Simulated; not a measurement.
# CuSiO3: parallel and opposed starts, part 2 of 2

Aim: find out whether CuSiO3 carries moments, and which collinear order costs least.

Plane-wave spin-polarised DFT; first run at PBE with U = 6 eV on Cu d; each input names its own settings.

So far, largest site moment (μB): step 2 (run 1 (ferro ++)) 0.697.

### Step 3. Start 2: antiferro +−

Level of this step: PBE with U = 6 eV on Cu d; plane-wave spin-polarised DFT, collinear, PAW, self-consistent single point; PAW set soft_1.

Now an order with opposed moments, at the same cutoff and smearing.

The shells start from the occupation matrices of the lowest run so far, in the hope that the orders share one orbital state.

Input file input.yaml:

```yaml
crystal:
  lattice:
    - [8.958139, 0.0, 0.0]
    - [0.0, 2.860253, 0.0]
    - [0.0, 0.0, 4.918236]
  atoms:
    - { symbol: Si, position: [0.75, 0.5, 0.877859] }
    - { symbol: Si, position: [0.25, 0.5, 0.122141] }
    - { symbol: Cu, position: [0.5, 0.0, 0.5], spin: 1.0 }
    - { symbol: Cu, position: [0.0, 0.0, 0.5], spin: -1.0 }
    - { symbol: O, position: [0.597254, 0.5, 0.695657] }
    - { symbol: O, position: [0.402746, 0.5, 0.304343] }
    - { symbol: O, position: [0.902746, 0.5, 0.695657] }
    - { symbol: O, position: [0.097254, 0.5, 0.304343] }
    - { symbol: O, position: [0.25, 0.0, 0.945232] }
    - { symbol: O, position: [0.75, 0.0, 0.054768] }
magnetization:
  spin_polarized: true
kpoints:
  mp_grid: { grid: [4, 8, 6] }
hamiltonian:
  xc: pbe
  hubbard:
    occupation_matrices:
      a2_more:
        matrix:
          - [0.9969, -0.0016, 0.0, -0.0013, 0.0]
          - [-0.0016, 0.9915, 0.0, -0.0045, 0.0]
          - [0.0, 0.0, 0.9946, 0.0, 0.0022]
          - [-0.0013, -0.0045, 0.0, 0.9945, 0.0]
          - [0.0, 0.0, 0.0022, 0.0, 0.9955]
      a2_less:
        matrix:
          - [0.9972, -0.0019, 0.0, -0.0016, 0.0]
          - [-0.0019, 0.9906, 0.0, -0.0051, 0.0]
          - [0.0, 0.0, 0.6606, 0.0, 0.3186]
          - [-0.0016, -0.0051, 0.0, 0.9942, 0.0]
          - [0.0, 0.0, 0.3186, 0.0, 0.6964]
      a3_more:
        matrix:
          - [0.9969, 0.0016, 0.0, -0.0013, 0.0]
          - [0.0016, 0.9915, 0.0, 0.0045, 0.0]
          - [0.0, 0.0, 0.9946, 0.0, -0.0022]
          - [-0.0013, 0.0045, 0.0, 0.9945, 0.0]
          - [0.0, 0.0, -0.0022, 0.0, 0.9955]
      a3_less:
        matrix:
          - [0.9972, 0.0019, 0.0, -0.0016, 0.0]
          - [0.0019, 0.9906, 0.0, 0.0051, 0.0]
          - [0.0, 0.0, 0.6606, 0.0, -0.3186]
          - [-0.0016, 0.0051, 0.0, 0.9942, 0.0]
          - [0.0, 0.0, -0.3186, 0.0, 0.6964]
    sites:
      - { site: 2, l: d, u_eff: 6.0, starting_ns: [{ spin: up, occupation_matrix: a2_more }, { spin: down, occupation_matrix: a2_less }] }
      - { site: 3, l: d, u_eff: 6.0, starting_ns: [{ spin: up, occupation_matrix: a3_less }, { spin: down, occupation_matrix: a3_more }] }
    projectors: ortho-atomic
  pseudopotentials: { kind: paw, paw: { folder: soft_1 } }
scf:
  occupations: { method: fermi_dirac, width: 0.05 }
  lower_state_search: "off"
checkpoint:
  write: ground.run
  compress: false
  write_wavefunctions: false
  write_every: 100000
```

Run with:

```sh
dft run input.yaml --threads 8 --pin off --max-ram 15360MiB --backend cpu --events-out ev --progress --plain --runs-dir out
```

Numbers of over 12 decimals in the logs are rounded to 6 here.

Log:

```text
[...]
Crystal: 10 atoms, lattice volume = 126.018 Å³
Basis set: ecut = 420 eV, 2493 PW (Γ)
Bands: 52, of which v1, the nominal top of the filled ones, is band 41 counted from 1 (40 counted from 0)
Symmetry: 4 space group operations
[...]
k-points: 70 of 192
[...]
Starting moments: Σ|m| = 2 μB on 2 of 10 sites
Starting magnetic order: altermagnet, d-wave, planar spin-momentum locking; spin-degenerate planes through Γ normal to [0 0 1], [1 0 0] of the run's lattice
[...]
SCF iter   1: F=—  HF=-17930.118646 eV  |F-HF|=—  |Δ(HF+E_count)|=         —  Δρ=5.99e-2 (↑5.99e-2 ↓5.99e-2)  dr2=1.17e1  dr2_m=1.17e0  M=0.000 μB ∫|m|=1.916 μB  β_m=0.30  ethr=3.10e-3  ⟨swp⟩=6.2  Hψ=29797  notcnv=0  defer=122
[...]
spin=Collinear: Resta preconditioning applied to the charge; magnetization (m = ρ↑ − ρ↓) channel mixes plain (no charge-response kernel on spin).
SCF iter   2: F=—  HF=-17928.174679 eV  |F-HF|=—  |Δ(HF+E_count)|=    1.94e0  Δρ=3.18e-2 (↑3.18e-2 ↓3.18e-2)  dr2=3.24e0  dr2_m=3.11e-1  M=-0.000 μB ∫|m|=2.031 μB  β_m=0.30  ethr=3.10e-3  ⟨swp⟩=3.0  Hψ=13874  notcnv=0  defer=500
[...]
SCF iter  17: F=-17928.189283 eV  HF=-17928.189283 eV  |F-HF|=1.31e-8  |Δ(HF+E_count)|=   7.64e-9  Δρ=2.03e-6 (↑2.03e-6 ↓2.01e-6)  dr2=1.14e-8  dr2_m=4.28e-10  M=-0.000 μB ∫|m|=2.099 μB  ethr=3.54e-12  ⟨swp⟩=1.3  Hψ=20704  notcnv=0
SCF 1 converged in 17 iterations: F = -17928.189283 eV  dr2 = 1.14e-8
[...]
SCF converged after 17 iterations
an eigenvalue changed by more than its tolerance at an iteration that met the thresholds in force, so the SCF went on 2 times, its first undamped step at iteration 16: the last check found none over its tolerance
Magnetization: -0.0000 μB (41.0000 up, 41.0000 down)
Absolute magnetization: 2.0705 μB (∫|ρ↑−ρ↓|, with the PAW one-centre terms)
[...]
Per-site moments (μB) at R_I (Å): [(1.0897160957460242e-9, 0.674701), (1.0897161275612434e-9, 0.674701), (0.695514, 0.796699), (-0.695515, 0.796699), (0.109743, 0.674701), (0.109743, 0.674701), (-0.109743, 0.674701), (-0.109743, 0.674701), (4.550715012441866e-9, 0.690528), (4.550714978192823e-9, 0.690528)]
Free energy (F): -17928.189283 eV
[...]
Internal energy: -17928.189283 eV  (E = F + TS)
E sigma→0 (E₀):  -17928.189283 eV
Fermi energy:    6.122035 eV
[...]
--- Specified on-site occupations, and those of the state reported ---
  electrons in the specified blocks: 18.6240 specified, 18.6259 found
  site 2 (l=d) ↓: largest change of an orbital's occupation 0.0010; electrons 4.3390 specified, 4.3403 found; spectral distance 0.0010
  site 3 (l=d) ↑: largest change of an orbital's occupation 0.0010; electrons 4.3390 specified, 4.3403 found; spectral distance 0.0010
[...]
Occupation matrices written to <dir>
```

Wall time 16 s (8 threads of Intel Xeon at 2.70GHz, shared host); peak memory 1.2 GiB; 1.7 min of CPU time.

Site moment by atom:

| atom | site moment (μB) |
| --- | --- |
| Si1 | 0.000 |
| Si2 | 0.000 |
| Cu3 | 0.696 |
| Cu4 | -0.696 |
| O5 | 0.110 |
| O6 | 0.110 |
| O7 | -0.110 |
| O8 | -0.110 |
| O9 | 0.000 |
| O10 | 0.000 |

The run ends antiferromagnetic, with moments up to 0.696 μB, 0.393 meV an atom below the first run in free energy.

### Step 4. Run 3 (ferro ++)

A self-consistent run from these starting moments shows which magnetic state they lead to.

The same order again, its shells started from the orbital state of the lowest run.

Input file input.yaml:

```yaml
crystal:
  lattice:
    - [8.958139, 0.0, 0.0]
    - [0.0, 2.860253, 0.0]
    - [0.0, 0.0, 4.918236]
  atoms:
    - { symbol: Si, position: [0.75, 0.5, 0.877859] }
    - { symbol: Si, position: [0.25, 0.5, 0.122141] }
    - { symbol: Cu, position: [0.5, 0.0, 0.5], spin: 1.0 }
    - { symbol: Cu, position: [0.0, 0.0, 0.5], spin: 1.0 }
    - { symbol: O, position: [0.597254, 0.5, 0.695657] }
    - { symbol: O, position: [0.402746, 0.5, 0.304343] }
    - { symbol: O, position: [0.902746, 0.5, 0.695657] }
    - { symbol: O, position: [0.097254, 0.5, 0.304343] }
    - { symbol: O, position: [0.25, 0.0, 0.945232] }
    - { symbol: O, position: [0.75, 0.0, 0.054768] }
magnetization:
  spin_polarized: true
kpoints:
  mp_grid: { grid: [4, 8, 6] }
hamiltonian:
  xc: pbe
  hubbard:
    occupation_matrices:
      a2_more:
        matrix:
          - [0.9969, -0.0016, 0.0, -0.0013, 0.0]
          - [-0.0016, 0.9914, 0.0, -0.0045, 0.0]
          - [0.0, 0.0, 0.9944, 0.0, 0.0022]
          - [-0.0013, -0.0045, 0.0, 0.9945, 0.0]
          - [0.0, 0.0, 0.0022, 0.0, 0.9954]
      a2_less:
        matrix:
          - [0.9972, -0.0018, 0.0, -0.0015, 0.0]
          - [-0.0018, 0.9907, 0.0, -0.0051, 0.0]
          - [0.0, 0.0, 0.6609, 0.0, 0.3181]
          - [-0.0015, -0.0051, 0.0, 0.9942, 0.0]
          - [0.0, 0.0, 0.3181, 0.0, 0.6971]
      a3_more:
        matrix:
          - [0.9969, 0.0016, 0.0, -0.0013, 0.0]
          - [0.0016, 0.9914, 0.0, 0.0045, 0.0]
          - [0.0, 0.0, 0.9944, 0.0, -0.0022]
          - [-0.0013, 0.0045, 0.0, 0.9945, 0.0]
          - [0.0, 0.0, -0.0022, 0.0, 0.9954]
      a3_less:
        matrix:
          - [0.9972, 0.0018, 0.0, -0.0015, 0.0]
          - [0.0018, 0.9907, 0.0, 0.0051, 0.0]
          - [0.0, 0.0, 0.6609, 0.0, -0.3181]
          - [-0.0015, 0.0051, 0.0, 0.9942, 0.0]
          - [0.0, 0.0, -0.3181, 0.0, 0.6971]
    sites:
      - { site: 2, l: d, u_eff: 6.0, starting_ns: [{ spin: up, occupation_matrix: a2_more }, { spin: down, occupation_matrix: a2_less }] }
      - { site: 3, l: d, u_eff: 6.0, starting_ns: [{ spin: up, occupation_matrix: a3_more }, { spin: down, occupation_matrix: a3_less }] }
    projectors: ortho-atomic
  pseudopotentials: { kind: paw, paw: { folder: soft_1 } }
scf:
  occupations: { method: fermi_dirac, width: 0.05 }
  lower_state_search: "off"
checkpoint:
  write: ground.run
  compress: false
  write_wavefunctions: false
  write_every: 100000
```

Log:

```text
[...]
Crystal: 10 atoms, lattice volume = 126.018 Å³
Basis set: ecut = 420 eV, 2493 PW (Γ)
Bands: 52, of which v1, the nominal top of the filled ones, is band 41 counted from 1 (40 counted from 0)
Symmetry: 8 space group operations
[...]
k-points: 60 of 192
[...]
Starting moments: Σ|m| = 2 μB on 2 of 10 sites
[...]
Free energy (F): -17928.185357 eV
[...]
Internal energy: -17928.185357 eV  (E = F + TS)
E sigma→0 (E₀):  -17928.185357 eV
Entropy (-TS):   -0.000000 eV (-0.000 meV/atom)
Fermi energy:    6.126063 eV
[...]
--- Specified on-site occupations, and those of the state reported ---
  electrons in the specified blocks: 18.6254 specified, 18.6244 found
[...]
Occupation matrices written to <dir>
[key lines of the parts left out:]
SCF converged after 15 iterations
Magnetization: 2.0000 μB (42.0000 up, 40.0000 down)
```

Elapsed: 12 s, on 8 threads; peak memory 1.1 GiB.

Site moment by atom:

| atom | site moment (μB) |
| --- | --- |
| Si1 | 0.005 |
| Si2 | 0.005 |
| Cu3 | 0.697 |
| Cu4 | 0.697 |
| O5 | 0.112 |
| O6 | 0.112 |
| O7 | 0.112 |
| O8 | 0.112 |
| O9 | 0.017 |
| O10 | 0.017 |

The run ends ferromagnetic, with moments up to 0.697 μB.

It ends on the same state as the earlier run of this order.

### Step 5. Ranking

Lowest of the starts tried; no proof of the ground state. Ranking, by row:

| typed order | final state | order kept | energy over the lowest (meV an atom) | energy (meV a magnetic atom) | largest moment (μB) | net moment (μB a cell) | atoms |
| --- | --- | --- | --- | --- | --- | --- | --- |
| antiferro +- | antiferromagnetic | yes | 0 | 0 | 0.696 | 0 | 10 |
| ferro ++ | ferromagnetic | yes | 0.393 | 1.963 | 0.697 | 2 | 10 |

### Step 6. Results

| Quantity | Value |
| --- | --- |
| lowest state found | antiferromagnetic (typed antiferro +−) |
| largest site moment in that state | 0.696 μB |
| net moment a cell in that state | 0 μB |
| next state | ferromagnetic, 1.96 meV a magnetic atom higher |

Of the runs that finished, the antiferromagnetic state from the start «antiferro +−» lies lowest, with moments up to 0.696 μB, 2.0 meV a magnetic atom below the next, a ferromagnetic state. The two lowest states lie so close that the mesh, the functional or spin–orbit coupling could swap them. The moments on Cu change by no more than 1 % between the orders, so they keep their size. A coupling run on the lowest state with moments reads a negative rotation (-13 meV a cell at q = (0.00, 0.42, 0.00) of its cell, a point of a coarse mesh), so another order, collinear or not, may lie lower; for orders in the ranking the self-consistent energies outweigh this reading.

To bear in mind: Only the starts of this study were tried, which is no proof of the ground state: further patterns and wavevectors are not in the ranking. The cell is a computed entry of a database, at its computed volume; whether it is the phase that this substance takes at low temperature was not checked, so the results belong to this structure alone. The program's own search for lower states was off in the run that this rests on.

[Logs and program files are shortened in this print: banners, set-up blocks, solver, clock and traceback lines can be left out without a mark of their own.]

[Logs are printed without paths, hosts, clocks, repeated set-up lines and the standing remarks that a program may print on its own settings, such as how far it seeks lower states.]

[Hosts, paths, dates, database ids (printed as entryN), source tags and the programs' standing remarks are cut or masked in the printed files.]

[Where a cell is said to come from a database of computed structures, the database is the Materials Project.]
